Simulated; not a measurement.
# MgO2 (R-3m): phonon inputs changed, part 2 of 2

Which inputs matter for the phonons of MgO2 (R-3m), and which break the run?

DFT PBEsol+D3(BJ), scalar-relativistic, plane waves, PAW.

So far, highest frequency on the path or at a solved wavevector (cm⁻¹): step 3 (phonons on a q mesh) 967.

### Step 4. Test: three SCF iterations

The change under test: three SCF iterations. The ground state may not be reached. Against the base run the input also has no typed dielectric and Born tensors and no q mesh.

The input, input.yaml:

```yaml
crystal:
  lattice:
    - [1.5715398684, 0.9073289661, 3.4449804859]
    - [-1.5715398684, 0.9073289661, 3.4449804859]
    - [0.0, -1.8146579321, 3.4449804859]
  atoms:
    - { symbol: Mg, position: [0.0, 0.0, 0.0] }
    - { symbol: O, position: [0.4291445267, 0.4291445267, 0.4291445267] }
    - { symbol: O, position: [0.5708554733, 0.5708554733, 0.5708554733] }
kpoints:
  mp_grid: { grid: [9, 9, 9] }
hamiltonian:
  xc: pbesol
  dispersion: d3bj
scf:
  occupations: { method: fixed }
  max_iter: 3
output:
  eigenvalues: true
phonons:
  method: dfpt
```

On the command line:

```console
dft run input.yaml --threads 4 --pin off --max-ram 7168MiB --backend cpu --events-out ev --progress --plain --runs-dir out
```

Numbers of over 12 decimals in the logs are rounded to 6 here.

Log:

```text
Engine: dft, aarch64-unknown-linux-gnu
Pseudopotentials: kind: paw
Pseudopotential: Mg, paw, valence charge 10, recommended cutoff 420 eV (normal), Mg.paw
Pseudopotential: O, paw, valence charge 6, recommended cutoff 420 eV (normal), O.paw
Functional definition: PBEsol
  exchange = pbesol_x
  correlation = pbesol_c
Crystal: 3 atoms, lattice volume = 29.473 Å³
Basis set: ecut = 420 eV, 575 PW (Γ), exchange–correlation on 54×54×54 points (8 copies of the dense FFT grid, shifted against one another)
Bands: 15, of which v1, the nominal top of the filled ones, is band 11 counted from 1 (10 counted from 0)
Symmetry: 12 space group operations
k-points: 205 of 729 (irreducible under 2 space group operations, time reversal used)
Non-local potential: Mg, projectors of the file, l = 0: 3, l = 1: 2, l = 2: 1
Non-local potential: O, projectors of the file, l = 0: 2, l = 1: 2, l = 2: 1
PAW form: soft (Blöchl's): semilocal exchange-correlation on the pseudo side does not see the compensation charge
PAW frozen core: Mg, regenerated for the run's functional, and the local potential with it (the file was generated under x = pbe(κ = 0.804, μ = 0.219515), c = pbe(β = 0.066725))
PAW frozen core: O, regenerated for the run's functional, and the local potential with it (the file was generated under x = pbe(κ = 0.804, μ = 0.219515), c = pbe(β = 0.066725))
PAW one-centre angular grid: Mg, 110 points (default); XC on 64 Gauss nodes
PAW one-centre angular grid: O, 110 points (default); XC on 64 Gauss nodes
Initial density: superposition of atomic densities (neutral atoms: chi_scale 0, normalization atom), corrected by the library's trained network
Initial wavefunctions: pseudopotential atomic-orbital guess
Functional: x = pbesol(κ = 0.804, μ = 0.123457), c = pbesol(β = 0.046)
SCF iter   1: F=—  HF=-3034.123583 eV  |F-HF|=—  |Δ(HF+E_count)|=         —  Δρ=1.40e-2  dr2=5.00e-2  ethr=1.77e-3  ⟨swp⟩=5.7  Hψ=32598  notcnv=0
preconditioner: auto → none  [insulator: Δε(μ)=2.604 eV  Ē_g=16.660 eV  n_scr=8 (ndim 8)  ℏωp=25.6 eV  f_vac=0.033  ε∞_Penn≈3.4]
SCF iter   2: F=—  HF=-3034.109584 eV  |F-HF|=—  |Δ(HF+E_count)|=   1.40e-2  Δρ=5.15e-3  dr2=3.99e-3  ethr=2.27e-4  ⟨swp⟩=4.1  Hψ=19404  notcnv=0
SCF iter   3: F=—  HF=-3034.108398 eV  |F-HF|=—  |Δ(HF+E_count)|=   1.19e-3  Δρ=1.43e-3  dr2=1.72e-4  ethr=1.81e-5  ⟨swp⟩=3.0  Hψ=18596  notcnv=0
Error: did not converge after 3 iterations: dr2 = 1.72e-4 (threshold 1.00e-10), under the density mixer `msr1`, which `scf.mixing.algorithm: auto` chose by the deck's other keys (type `scf.mixing.algorithm: msr1` to keep it); at k-index 195, counted from 0 in this SCF's own list of k-points, the highest band that the last eigensolve's fill by count filled, 7.009543 eV, and the lowest that it left empty, 9.625348 eV,  [...]
```

It took 1.4 s on 4 threads of Arm Neoverse V1, shared host; peak memory 0.34 GiB.

The run stopped without converging, so none of its numbers is a property of the system.

The program's message: “did not converge after 3 iterations: dr2 = 1.72e-4 (threshold 1.00e-10), under the density mixer `msr1`, which `scf.mixing.algorithm: auto` chose by the deck's other keys (type `scf.mixing.algorithm: …”

The fault put into the input: too few SCF iterations.

### Step 5. Test: spin polarisation on

The change under test: spin polarisation on. A non-magnetic cell should fall back to the same result. Against the base run the input also has no typed dielectric and Born tensors, no q mesh and Gaussian smearing of 0.05 eV.

input.yaml: that of step 4 with these lines changed.

```diff
@@ -6,3 +6,3 @@
   atoms:
-    - { symbol: Mg, position: [0.0, 0.0, 0.0] }
+    - { symbol: Mg, position: [0.0, 0.0, 0.0], spin: 1.0 }
     - { symbol: O, position: [0.4291445267, 0.4291445267, 0.4291445267] }
@@ -15,6 +15,8 @@
 scf:
-  occupations: { method: fixed }
-  max_iter: 3
+  occupations: { method: gaussian, width: 0.05 }
 output:
   eigenvalues: true
+  populations: true
+magnetization:
+  spin_polarized: true
 phonons:
```

Log:

```text
[...]
Crystal: 3 atoms, lattice volume = 29.473 Å³
Basis set: ecut = 420 eV, 575 PW (Γ), exchange–correlation on 54×54×54 points (8 copies of the dense FFT grid, shifted against one another)
Bands: 16, of which v1, the nominal top of the filled ones, is band 11 counted from 1 (10 counted from 0)
Symmetry: 12 space group operations
[...]
k-points: 85 of 729
[...]
Starting moments: Σ|m| = 1 μB on 1 of 3 sites
[...]
SCF 1 converged in 13 iterations: F = -3034.108528 eV  dr2 = 1.37e-12
[...]
Bands: 15, of which v1, the nominal top of the filled ones, is band 11 counted from 1 (10 counted from 0)
k-points: 205 of 729 (irreducible under 2 space group operations, time reversal used)
[...]
Stability of the state it starts from, as read at its close in the collinear treatment: not read negative (Ritz values of 1 − χ₀K, real part plus size of imaginary part, from 0.73 to 0.84, by its mixing steps under the symmetry group of the SCF that read it); its run was given moments
iter 1 solved again at ethr=3.01e-8 eV; its pass at ethr=3.10e-3 eV (dr2=6.63e-6 eV) is discarded
SCF iter   1: F=—  HF=-3034.108528 eV  |F-HF|=—  |Δ(HF+E_count)|=         —  Δρ=1.28e-7 (↑1.28e-7 ↓1.28e-7)  dr2=1.11e-11  dr2_m=0.00e0  M=0.000 μB ∫|m|=0.000 μB  β_m=0.30  ethr=3.01e-8  ⟨swp⟩=4.1  Hψ=25147  notcnv=0
eigensolver tolerance schedule: the retry pair's looser diagonalisation over-reported the residual by 595927.00 of it (diagonalisation noise at an unbounded share of the residual, at the tolerance the schedule requests for it); recorded, not acted on — ethr = c·dr2/N_el stays at c = 1.0e-1
[...]
SCF iter   2: F=—  HF=-3034.108528 eV  |F-HF|=—  |Δ(HF+E_count)|=   7.46e-8  Δρ=9.06e-8 (↑9.06e-8 ↓9.06e-8)  dr2=5.30e-12  dr2_m=0.00e0  M=0.000 μB ∫|m|=0.000 μB  β_m=0.25  ethr=1.00e-12  ⟨swp⟩=5.2  Hψ=19195  notcnv=0
SCF iter   3: F=-3034.108528 eV  HF=-3034.108528 eV  |F-HF|=9.09e-13  |Δ(HF+E_count)|=  4.55e-13  Δρ=5.74e-8 (↑5.74e-8 ↓5.74e-8)  dr2=1.91e-12  dr2_m=0.00e0  M=0.000 μB ∫|m|=0.000 μB  ethr=1.00e-12  ⟨swp⟩=3.0  Hψ=10655  notcnv=0
SCF 2 converged in 3 iterations: F = -3034.108528 eV  dr2 = 1.91e-12
[...]
SCF converged after 3 iterations
Magnetization: 0.0000 μB (11.0000 up, 11.0000 down)
Absolute magnetization: 0.0000 μB (∫|ρ↑−ρ↓|)
[...]
Per-site moments (μB) at R_I (Å): [(0.0, 0.852737), (0.0, 0.604137), (0.0, 0.604137)]
Free energy (F): -3034.108528 eV
[...]
Internal energy: -3034.108528 eV  (E = F + TS)
E sigma→0 (E₀):  -3034.108528 eV
Fermi energy:    8.312557 eV
[...]
--- Band table (eV; the first three rows and the last of 410) ---
  k-point 0 ↑: bands = [... 7 lower, 3.4756, 3.4756, 6.1582, 6.1582, 11.7400, 12.1428, 19.4166, 21.1276]
  k-point 1 ↑: bands = [... 7 lower, 3.1093, 3.4275, 6.0604, 6.1020, 11.9486, 12.4206, 19.4381, 20.8444]
  k-point 2 ↑: bands = [... 7 lower, 2.2706, 3.3109, 5.8815, 5.9624, 11.9204, 13.5314, 19.1602, 19.7035]
  k-point 204 ↓: bands = [... 7 lower, 2.7022, 2.8836, 6.6808, 6.9663, 9.7875, 12.4523, 17.0638, 20.3097]
[...]
ASR residual: 6.476e-5 → 0.000e0 eV/Å²; symmetrization residual: 6.356e-6 eV/Å²
[...]
ASR residual per site (eV/Å²): 6.48e-5 5.32e-5 5.32e-5
  Γ frequencies (cm⁻¹): 0.00 0.00 0.00 306.36 306.36 388.88 425.34 425.34 966.68
  non-analytic LO–TO correction: not included (Born effective charges unavailable; polar crystals: no LO–TO splitting at Γ)
--- Löwdin populations: 3 sites ---
  site symbol       q [e]    m [muB]
     0     Mg      8.4172     0.0000
     1      O      6.7215     0.0000
     2      O      6.7215     0.0000
  spilling = 0.006353 (of n_electrons = 22.000000)
```

The job ended after 26 s (4 threads; peak memory 0.71 GiB; 96 s of CPU time).

This step gave:

| Property | Result |
| --- | --- |
| gap by spin | 2.612, 2.612 eV |
| sum-rule residual before enforcement | 6.48e-5 eV/Å² |

Without the LO-TO term. Patterns of degenerate modes are one choice out of their space. The modes at Γ (shares of kinetic energy by element, %):

```
mode  frequency (cm⁻¹)  symmetry  Mg %  O %
   1               0.0  acoustic    43   57
   2               0.0  acoustic    43   57
   3               0.0  acoustic    43   57
   4             306.4        Eg     0  100
   5             306.4        Eg     0  100
   6             388.9       A2u    57   43
   7             425.3        Eu    57   43
   8             425.3        Eu    57   43
   9             966.7       A1g     0  100
```

With spin polarisation on the modes at Γ move by less than 0.1 cm⁻¹.

### Step 6. Test: SCF threshold 1e-07 eV

The change under test: SCF threshold 1e-07 eV. Left out, the threshold of a response run is 1e-10 eV or tighter, since second derivatives need a tighter ground state than energies do; the typed value is looser. Against the base run the input also has a 2×2×2 q mesh, its own field response in place of the typed tensors and a 10×10×10 k mesh.

The input, input.yaml:

```yaml
crystal:
  lattice:
    - [1.5715398684, 0.9073289661, 3.4449804859]
    - [-1.5715398684, 0.9073289661, 3.4449804859]
    - [0.0, -1.8146579321, 3.4449804859]
  atoms:
    - { symbol: Mg, position: [0.0, 0.0, 0.0] }
    - { symbol: O, position: [0.4291445267, 0.4291445267, 0.4291445267] }
    - { symbol: O, position: [0.5708554733, 0.5708554733, 0.5708554733] }
kpoints:
  mp_grid: { grid: [10, 10, 10] }
hamiltonian:
  xc: pbesol
  dispersion: d3bj
scf:
  occupations: { method: fixed }
  convergence: { dr2_threshold: 1.0e-07 }
output:
  eigenvalues: true
phonons:
  method: dfpt
  dielectric: true
  rigid_motions: translations
  qmesh: [2, 2, 2]
  temperatures: { t_max: 1000, t_step: 50 }
  qpath:
    path:
      - [[0.0, 0.0, 0.0], [0.5, 0.5, 0.5], [0.78708834, 0.21291166, 0.5]]
      - [[0.5, -0.21291166, 0.21291166], [0.5, 0.0, 0.0], [0.0, 0.0, 0.0], [0.35645583, -0.35645583, 0.0]]
      - [[0.64354417, 0.0, 0.35645583], [0.5, 0.0, 0.5], [0.0, 0.0, 0.0]]
    npoints: 10
```

Log:

```text
[...]
Crystal: 3 atoms, lattice volume = 29.473 Å³
Basis set: ecut = 420 eV, 575 PW (Γ), exchange–correlation on 54×54×54 points (8 copies of the dense FFT grid, shifted against one another)
Bands: 15, of which v1, the nominal top of the filled ones, is band 11 counted from 1 (10 counted from 0)
Symmetry: 12 space group operations
k-points: 282 of 1000 (irreducible under 2 space group operations, time reversal used)
[...]
SCF iter   1: F=—  HF=-3034.123746 eV  |F-HF|=—  |Δ(HF+E_count)|=         —  Δρ=1.39e-2  dr2=4.97e-2  ethr=1.77e-3  ⟨swp⟩=4.2  Hψ=20014  notcnv=0  defer=492
[...]
SCF iter   6: F=-3034.108584 eV  HF=-3034.108584 eV  |F-HF|=8.74e-10  |Δ(HF+E_count)|=   1.32e-8  Δρ=4.33e-6  dr2=3.44e-9  ethr=2.35e-10  ⟨swp⟩=8.0  Hψ=31081  notcnv=0
SCF 1 converged in 6 iterations: F = -3034.108584 eV  dr2 = 3.44e-9
[...]
Bands: 12, of which v1, the nominal top of the filled ones, is band 11 counted from 1 (10 counted from 0)
k-points: 110 of 1000
[...]
Eigensolver: Dense (110 Hₖ)
SCF iter   1: F=—  HF=-3034.115037 eV  |F-HF|=—  |Δ(HF+E_count)|=         —  Δρ=8.76e-4  dr2=3.23e-5  ethr=1.00e-1
[...]
SCF iter   4: F=-3034.115061 eV  HF=-3034.115061 eV  |F-HF|=1.35e-8  |Δ(HF+E_count)|=   1.05e-7  Δρ=1.28e-5  dr2=1.18e-8  ethr=8.66e-9
SCF 1 converged in 4 iterations: F = -3034.115061 eV  dr2 = 1.18e-8
[...]
SCF converged after 6 iterations
Free energy (F): -3034.108584 eV
[...]
Internal energy: -3034.108584 eV  (E = F + TS)
E sigma→0 (E₀):  -3034.108584 eV
Fermi energy:    7.029486 eV
[...]
--- Band table (eV; the first three rows and the last of 282) ---
  k-point 0: bands = [... 7 lower, 3.4756, 3.4756, 6.1582, 6.1582, 11.7399, 12.1428, 19.4166, 21.1277]
  k-point 1: bands = [... 7 lower, 3.1747, 3.4366, 6.0778, 6.1123, 11.9317, 12.3514, 19.4345, 21.0036]
  k-point 2: bands = [... 7 lower, 2.4547, 3.3372, 5.9143, 5.9939, 11.9470, 13.2723, 19.3375, 19.7736]
  k-point 281: bands = [... 7 lower, 2.9250, 2.9250, 7.0295, 7.0295, 9.5642, 11.9501, 16.8330, 21.5118]
[...]
ASR residual: 1.042e-3 → 0.000e0 eV/Å²; symmetrization residual: 5.713e-6 eV/Å²
[...]
ASR residual per site (eV/Å²): 6.64e-4 1.04e-3 1.04e-3
  Γ frequencies (cm⁻¹): 0.00 0.00 0.00 306.38 306.38 388.88 425.34 425.34 966.70
  ε∞ (high-frequency dielectric tensor):
        2.799179     0.000000    -0.000000
       -0.000000     2.799179     0.000000
        0.000000     0.000000     4.015651
  ε⁰ (static dielectric tensor: ions relaxed, cell fixed):
        5.502668     0.000000    -0.000000
        0.000000     5.502668     0.000000
       -0.000000     0.000000     7.415493
  ε⁰ − ε∞ (ionic part):
        2.703489     0.000000    -0.000000
        0.000000     2.703489     0.000000
       -0.000000     0.000000     3.399842
[...]
Born effective charges Z* (e; rows j = field, columns β = displacement):
    site 0:
         2.01160    0.00000   -0.00000
         0.00000    2.01160    0.00000
        -0.00000    0.00000    2.06248
    site 1:
        -1.00580    0.00000    0.00000
         0.00000   -1.00580   -0.00000
         0.00000   -0.00000   -1.03124
    site 2:
        -1.00580    0.00000   -0.00000
         0.00000   -1.00580   -0.00000
        -0.00000   -0.00000   -1.03124
  Z* charge neutrality: 1.793e-3 e pre-enforcement
  solved inside a basis spanned on kpoints, on 10×10×10 k-points, its susceptibility summed on 14×14×14: ε∞ is read to err by 9.9e-3, Z* by 2.1e-2 e (field_mesh: kpoints solves on kpoints); Z* is corrected for what the basis lacks
  optical modes at Γ without the LO–TO term, one row a degenerate level:
      ω (cm⁻¹)  modes    IR ((D/Å)²/amu)
        306.38      2             0.0000
        388.88      1             7.1049
        425.34      2            13.5172
        966.70      1             0.0000
  optical modes at Γ + LO–TO along q̂ = [1.0000, 0.0000, 0.0000]:
      ω (cm⁻¹)  modes    IR ((D/Å)²/amu)
        306.38      2             0.0000
        388.88      1             7.1049
        425.34      1             6.7586
        596.35      1             6.7586
        966.70      1             0.0000
  optical modes at Γ + LO–TO along q̂ = [0.0000, 1.0000, 0.0000]:
      ω (cm⁻¹)  modes    IR ((D/Å)²/amu)
        306.38      2             0.0000
        388.88      1             7.1049
        425.34      1             6.7586
        596.35      1             6.7586
        966.70      1             0.0000
  optical modes at Γ + LO–TO along q̂ = [0.0000, 0.0000, 1.0000]:
      ω (cm⁻¹)  modes    IR ((D/Å)²/amu)
        306.38      2             0.0000
        425.34      2            13.5172
        528.45      1             7.1049
        966.70      1             0.0000
--- Phonons (arbitrary-q DFPT): 4 irreducible q on the 2×2×2 mesh ---
[...]
interpolated dispersion: 74 rows × 9 modes
[...]
```

The job ended after 1.9 min (4 threads; peak memory 0.93 GiB; 7.5 min of CPU time).

Numbers from this step:

| Item | Value |
| --- | --- |
| gap on the k-mesh | 2.535 eV |
| sum-rule residual before enforcement | 0.001042 eV/Å² |
| miss of the charge sum rule | 0.001793 e |
| estimated error of the dielectric tensor | 0.009904 |
| estimated error of the Born charges | 0.02124 e |
| mean frequency | 409.3 cm⁻¹ |
| mean static dielectric constant | 6.140 |
| lowest mode on the q mesh (acoustic modes at Γ apart) | 94.02 cm⁻¹ |
| edges of the widest gap between branches, on path and mesh | 596.4, 900.1 cm⁻¹ |

Frequencies (cm⁻¹) solved at each irreducible wavevector; negative means imaginary. Frequencies by wavevector, by row:

| q in reciprocal lattice units | star | mode 1 | mode 2 | mode 3 | mode 4 | mode 5 | mode 6 | mode 7 | mode 8 | mode 9 |
| --- | --- | --- | --- | --- | --- | --- | --- | --- | --- | --- |
| 0 0 0 | 1 | 0 | 0 | 0 | 306.4 | 306.4 | 388.9 | 425.3 | 425.3 | 966.7 |
| 0 0 -0.5 | 3 | 158.8 | 249.6 | 290.2 | 304.8 | 420.5 | 448.8 | 455 | 485.1 | 946 |
| 0 -0.5 -0.5 | 3 | 183 | 213.8 | 341.9 | 357.5 | 401 | 436.1 | 444 | 462.2 | 918.2 |
| -0.5 -0.5 -0.5 | 1 | 94 | 94 | 291 | 291 | 436.1 | 441.1 | 448.5 | 448.5 | 900.1 |

Without the LO-TO term. Patterns of degenerate modes are one choice out of their space. The modes at Γ (shares of kinetic energy by element, %):

(Unchanged from step 5.)

With SCF threshold 1e-07 eV the modes at Γ move by less than 0.1 cm⁻¹.

### Step 7. Test: symmetry off

The change under test: symmetry off. The result should not change, only the cost. Against the base run the input also has no typed dielectric and Born tensors and no q mesh.

The input, input.yaml:

```yaml
crystal:
  lattice:
    - [1.5715398684, 0.9073289661, 3.4449804859]
    - [-1.5715398684, 0.9073289661, 3.4449804859]
    - [0.0, -1.8146579321, 3.4449804859]
  atoms:
    - { symbol: Mg, position: [0.0, 0.0, 0.0] }
    - { symbol: O, position: [0.4291445267, 0.4291445267, 0.4291445267] }
    - { symbol: O, position: [0.5708554733, 0.5708554733, 0.5708554733] }
  symmetry: { detect: false }
kpoints:
  mp_grid: { grid: [9, 9, 9] }
hamiltonian:
  xc: pbesol
  dispersion: d3bj
scf:
  occupations: { method: fixed }
output:
  eigenvalues: true
phonons:
  method: dfpt
```

Log:

```text
[...]
Crystal: 3 atoms, lattice volume = 29.473 Å³
Basis set: ecut = 420 eV, 575 PW (Γ), exchange–correlation on 54×54×54 points (8 copies of the dense FFT grid, shifted against one another)
Bands: 15, of which v1, the nominal top of the filled ones, is band 11 counted from 1 (10 counted from 0)
Symmetry: 1 space group operations
k-points: 365 of 729 (time reversal used)
[...]
SCF iter   1: F=—  HF=-3034.123692 eV  |F-HF|=—  |Δ(HF+E_count)|=         —  Δρ=1.39e-2  dr2=4.97e-2  ethr=1.77e-3  ⟨swp⟩=4.2  Hψ=25893  notcnv=0  defer=665
[...]
SCF iter   9: F=-3034.108528 eV  HF=-3034.108528 eV  |F-HF|=2.77e-11  |Δ(HF+E_count)|=  2.26e-10  Δρ=3.91e-7  dr2=3.47e-11  ethr=1.00e-12  ⟨swp⟩=6.1  Hψ=32155  notcnv=0
SCF 1 converged in 9 iterations: F = -3034.108528 eV  dr2 = 3.47e-11
[...]
SCF converged after 9 iterations
Free energy (F): -3034.108528 eV
[...]
Internal energy: -3034.108528 eV  (E = F + TS)
E sigma→0 (E₀):  -3034.108528 eV
Fermi energy:    7.006117 eV
[...]
--- Band table (eV; the first three rows and the last of 365) ---
  k-point 0: bands = [... 7 lower, 3.4756, 3.4756, 6.1582, 6.1582, 11.7400, 12.1428, 19.4166, 21.1276]
  k-point 1: bands = [... 7 lower, 3.1093, 3.4276, 6.0604, 6.1020, 11.9486, 12.4206, 19.4381, 20.8444]
  k-point 2: bands = [... 7 lower, 2.2706, 3.3109, 5.8815, 5.9624, 11.9204, 13.5314, 19.1602, 19.7035]
  k-point 364: bands = [... 7 lower, 0.8208, 3.0119, 5.6903, 5.8456, 11.3310, 15.7763, 17.5769, 19.2427]
[...]
k mesh reduced under 1 symmetry operation, with k and −k counted as one. Each operation leaves every solved perturbation unchanged. A smaller set is not used because the run's symmetry group and k mesh have no further operation
  ASR residual: 2.935e-4 → 0.000e0 eV/Å²; symmetrization residual: 1.032e-6 eV/Å²
[...]
ASR residual per site (eV/Å²): 3.90e-5 2.52e-4 2.94e-4
  Γ frequencies (cm⁻¹): 0.00 0.00 0.00 306.36 306.36 388.88 425.34 425.34 966.68
[...]
```

The job ended after 48 s (4 threads; peak memory 0.7 GiB).

This step gave:

| Quantity | Value |
| --- | --- |
| gap on the k-mesh | 2.612 eV |
| sum-rule residual before enforcement | 2.94e-4 eV/Å² |

Without the LO-TO term. Patterns of degenerate modes are one choice out of their space. Modes at Γ, with each element's share of the kinetic energy:

(Unchanged from step 5.)

With symmetry off the modes at Γ move by less than 0.1 cm⁻¹.

### Step 8. What came out

```json
{"highest optical mode at the zone centre (no LO-TO term), base": "967 cm⁻¹", "lowest optical zone-centre mode, base": "306 cm⁻¹", "highest optical mode at the zone centre (no LO-TO term), spin polarisation on": "967 cm⁻¹", "lowest optical zone-centre mode, spin polarisation on": "306 cm⁻¹", "highest optical mode at the zone centre (no LO-TO term), SCF threshold 1e-07 eV": "967 cm⁻¹", "lowest optical zone-centre mode, SCF threshold 1e-07 eV": "306 cm⁻¹", "highest optical mode at the zone centre (no LO-TO term), symmetry off": "967 cm⁻¹", "lowest optical zone-centre mode, symmetry off": "306 cm⁻¹"}
```

In words: With three SCF iterations the run did not converge: too few SCF iterations. With spin polarisation on the modes at Γ move by less than 0.1 cm⁻¹. With SCF threshold 1e-07 eV the modes at Γ move by less than 0.1 cm⁻¹. With symmetry off the modes at Γ move by less than 0.1 cm⁻¹. The program warns that the interpolation holds no quadrupole term, so branches close to Γ can be off in this crystal. In the phonons the program treats the change of the C6 weights of the dispersion term with coordination only in part. These are harmonic frequencies at zero temperature: anharmonic shifts, linewidths and thermal expansion are left out.

[Logs are printed without paths, hosts, clocks, repeated set-up lines and the standing remarks that a program may print on its own settings, such as how far it seeks lower states.]

[Hosts, paths, dates, database ids (printed as entryN), source tags and the programs' standing remarks are cut or masked in the printed files.]
